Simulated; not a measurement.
# Magnetic state of BaCr2As2 from several starts, part 2 of 2

Aim: find out whether BaCr2As2 carries moments, and which collinear order costs least.

Plane-wave spin-polarised DFT; first run at PBEsol; each input names its own settings.

So far, largest site moment (μB): step 2 (run 1 (ferro ++)) 2.14; step 3 (order 2, typed as antiferro +−) 2.40; step 4 (order 3, typed as antiferro q=(0,0,1/2) +−+−) 2.25.

In doubt: couplings from runs with rigid moments are approximate, which bears on exchange couplings and what follows from them.

### 5. Order 4, typed as antiferro q=(1/2,1/2,1/2) +−+−

Level of this step: PBEsol; plane-wave spin-polarised DFT, collinear, PAW, self-consistent single point; PAW set soft_1.

The density is converged from the given moments; the state reached depends on that start.

This order needs a doubled cell of 10 atoms.

This run holds the same structure in another cell (a 7.123 → 14.246 Å, b 7.123 → 12.993 Å, c 14.246 → 4.130 Å, α 146.3 → 90.0°, β 146.3 → 73.1°, γ 48.4 → 24.2°).

Contents of input.yaml:

```yaml
crystal:
  lattice:
    - [-4.130208, 4.130208, 12.993382]
    - [0.0, 0.0, 12.993382]
    - [0.0, 4.130208, 0.0]
  atoms:
    - { symbol: Ba, position: [0.0, 0.0, 0.0] }
    - { symbol: Ba, position: [0.5, 0.0, 0.0] }
    - { symbol: Cr, position: [0.0, 0.25, 0.5], spin: 2.5 }
    - { symbol: Cr, position: [0.5, 0.25, 0.5], spin: -2.5 }
    - { symbol: Cr, position: [0.5, 0.75, 0.5], spin: 2.5 }
    - { symbol: Cr, position: [0.0, 0.75, 0.5], spin: -2.5 }
    - { symbol: As, position: [0.0, 0.351788, 0.0] }
    - { symbol: As, position: [0.5, 0.351788, 0.0] }
    - { symbol: As, position: [0.0, 0.648212, 0.0] }
    - { symbol: As, position: [0.5, 0.648212, 0.0] }
magnetization:
  spin_polarized: true
kpoints:
  mp_grid: { grid: [7, 14, 14] }
hamiltonian:
  xc: pbesol
  pseudopotentials: { kind: paw, paw: { folder: soft_1 }, xc_functional: pbe }
scf:
  occupations: { method: fermi_dirac, width: 0.1 }
  lower_state_search: "off"
checkpoint:
  write: ground.run
  compress: false
  write_wavefunctions: false
  write_every: 100000
```

Started as:

```
$ dft run input.yaml --threads 4 --pin off --max-ram 8192MiB --backend cpu --events-out ev --progress --plain --runs-dir out
```

Numbers of over 12 decimals in the logs are rounded to 6 here.

Log:

```text
[...]
Crystal: 10 atoms, lattice volume = 221.649 Å³
Basis set: ecut = 420 eV, 4315 PW (Γ), FFT grids on a1−a2−a3, a2, a3
Bands: 88, of which v1, the nominal top of the filled ones, is band 68 counted from 1 (67 counted from 0)
Symmetry: 16 space group operations
[...]
k-points: 144 of 1372
[...]
Starting moments: Σ|m| = 10 μB on 4 of 10 sites
[...]
Free energy (F): -44378.876101 eV
[...]
Internal energy: -44378.624179 eV  (E = F + TS)
E sigma→0 (E₀):  -44378.750140 eV
Entropy (-TS):   -0.251923 eV (-25.192 meV/atom)
Fermi energy:    11.344833 eV
[...]
[key lines of the parts left out:]
SCF converged after 14 iterations
Magnetization: 0.0000 μB (68.0000 up, 68.0000 down)
```

Wall time 59 s (4 threads of Arm Neoverse V2, shared host); peak memory 3 GiB; 3.8 min of CPU time.

The run ends antiferromagnetic, with moments up to 2.11 μB, 1.82 meV an atom below the first run in free energy.

### 6. Start 5: antiferro q=(0,1/2,0) +−+−

The cell is doubled to 10 atoms to hold this order.

This run holds the same structure in another cell (a 14.246 → 7.123 Å, b 12.993 → 14.246 Å, c 4.130 → 7.123 Å, α 90.0 → 146.3°, β 73.1 → 146.3°, γ 24.2 → 48.4°).

input.yaml, the sections that differ from step 5:

```yaml
crystal:
  lattice:
    - [-2.065104, 2.065104, 6.496691]
    - [4.130208, -4.130208, 12.993382]
    - [2.065104, 2.065104, -6.496691]
  atoms:
    - { symbol: Ba, position: [0.0, 0.0, 0.0] }
    - { symbol: Ba, position: [0.0, 0.5, 0.0] }
    - { symbol: Cr, position: [0.75, 0.125, 0.5], spin: 2.5 }
    - { symbol: Cr, position: [0.75, 0.625, 0.5], spin: -2.5 }
    - { symbol: Cr, position: [0.25, 0.375, 0.5], spin: 2.5 }
    - { symbol: Cr, position: [0.25, 0.875, 0.5], spin: -2.5 }
    - { symbol: As, position: [0.351788, 0.175894, 0.0] }
    - { symbol: As, position: [0.351788, 0.675894, 0.0] }
    - { symbol: As, position: [0.648212, 0.324106, 0.0] }
    - { symbol: As, position: [0.648212, 0.824106, 0.0] }
kpoints:
  mp_grid: { grid: [14, 7, 14] }
# magnetization, hamiltonian, scf, checkpoint: as in step 5
```

Log:

```text
[...]
Crystal: 10 atoms, lattice volume = 221.649 Å³
Basis set: ecut = 420 eV, 4325 PW (Γ), FFT grids on a1+a3, a2+2a3, a3
Bands: 88, of which v1, the nominal top of the filled ones, is band 68 counted from 1 (67 counted from 0)
Symmetry: 4 space group operations
[...]
k-points: 372 of 1372
[...]
Starting moments: Σ|m| = 10 μB on 4 of 10 sites
[...]
Free energy (F): -44378.705821 eV
[...]
Internal energy: -44378.398814 eV  (E = F + TS)
E sigma→0 (E₀):  -44378.552317 eV
Entropy (-TS):   -0.307007 eV (-30.701 meV/atom)
Fermi energy:    11.281507 eV
[...]
[key lines of the parts left out:]
SCF converged after 16 iterations
Magnetization: 0.0000 μB (68.0000 up, 68.0000 down)
```

It took 2.7 min on 4 threads; peak memory 6.2 GiB.

The run ends antiferromagnetic, with moments up to 2.29 μB, 15.2 meV an atom above the first run in free energy.

### 7. The states side by side

Lowest of the starts tried; no proof of the ground state. Ranking, by row:

| typed order | final state | order kept | energy over the lowest (meV an atom) | energy (meV a magnetic atom) | largest moment (μB) | net moment (μB a cell) | atoms |
| --- | --- | --- | --- | --- | --- | --- | --- |
| antiferro +- | antiferromagnetic | yes | 0 | 0 | 2.396 | 0 | 5 |
| antiferro q=(1/2,1/2,1/2) +-+- | antiferromagnetic | yes | 23.21 | 58.03 | 2.108 | 0 | 10 |
| ferro ++ | ferromagnetic | yes | 25.03 | 62.58 | 2.138 | 4.688 | 5 |
| antiferro q=(0,1/2,0) +-+- | antiferromagnetic | yes | 40.24 | 100.6 | 2.287 | 0 | 10 |
| antiferro q=(0,0,1/2) +-+- | antiferromagnetic | yes | 67.04 | 167.6 | 2.251 | 0 | 10 |

### 8. Do the couplings give these energies?

Couplings from a run on the lowest state (rigid moments), the nearest shells, then any above a tenth of the largest J:

| pair | distance (Å) | mean J (meV) | range within the shell (meV) |
| --- | --- | --- | --- |
| Cr–Cr | 2.92 | -1.26 | 0 |
| Cr–Cr | 4.13 | 25.9 | 0 |
| Cr–Cr | 5.84 | -2.10 | 0 |
| Cr–Cr | 6.50 | 2.25 | 0 |
| Cr–Cr | 6.53 | -0.767 | 0 |
| Cr–Cr | 7.12 | -1.02 | 0 |
| Cr–Cr | 7.70 | 0.442 | 0.34 |
| Cr–Cr | 8.26 | -1.58 | 0 |

With E = −Σ J e·e over ordered pairs, summed pair by pair out to 11.29 Å, the orders cost (meV a magnetic atom):

| typed order | self-consistent | from the couplings |
| --- | --- | --- |
| antiferro +- | 0.0 | 0.0 |
| antiferro q=(1/2,1/2,1/2) +-+- | 58.0 | 15.6 |
| ferro ++ | 62.6 | 20.1 |
| antiferro q=(0,1/2,0) +-+- | 100.6 | 88.8 |
| antiferro q=(0,0,1/2) +-+- | 167.6 | 205.8 |

### 9. Summary of results

```
lowest state found                : antiferromagnetic (typed antiferro +−)
largest site moment in that state : 2.40 μB
net moment a cell in that state   : 0 μB
next state                        : antiferromagnetic, 58.0 meV a magnetic atom higher
```

**Reading.** Of the runs that finished, the antiferromagnetic state from the start «antiferro +−» lies lowest, with moments up to 2.40 μB, 58 meV a magnetic atom below the next, another antiferromagnetic state. A coupling run on the lowest state with moments reads a negative rotation (-47 meV a cell at q = (-0.50, -0.50, -0.50) of its cell, a point of a coarse mesh), so another order, collinear or not, may lie lower; for orders in the ranking the self-consistent energies outweigh this reading. The couplings rank the orders as the self-consistent runs do; the largest miss is 42.5 meV, on an order at 58.0 meV.

To bear in mind: Only free energies at a smearing of 0.1 eV are compared; with states at the Fermi level the differences shift at zero width. Only 5 distinct collinear end states were compared; further patterns, canted and longer-period orders are not in the ranking. Computed site moments are spin alone, inside a sphere; measured ones hold the orbital part as well. The cell is a computed entry of a database, at its computed volume; whether it is the phase that this substance takes at low temperature was not checked, so the results belong to this structure alone. The program's own search for lower states was off in the run that this rests on.

Comparison with the measured values:

```
        quantity  measured          PBEsol
moment (Cr) (μB)      1.88  2.40 (+27.4 %)
```

Measured values from arxiv:1701.03127 (2017).

How well it matches: The moment is off by +27.4 %. No cell relaxation is part of this session.

[Logs and program files are shortened in this print: banners, set-up blocks, solver, clock and traceback lines can be left out without a mark of their own.]

[Logs are printed without paths, hosts, clocks, repeated set-up lines and the standing remarks that a program may print on its own settings, such as how far it seeks lower states.]

[Hosts, paths, dates, database ids (printed as entryN), source tags and the programs' standing remarks are cut or masked in the printed files.]

[Where a cell is said to come from a database of computed structures, the database is the Materials Project.]
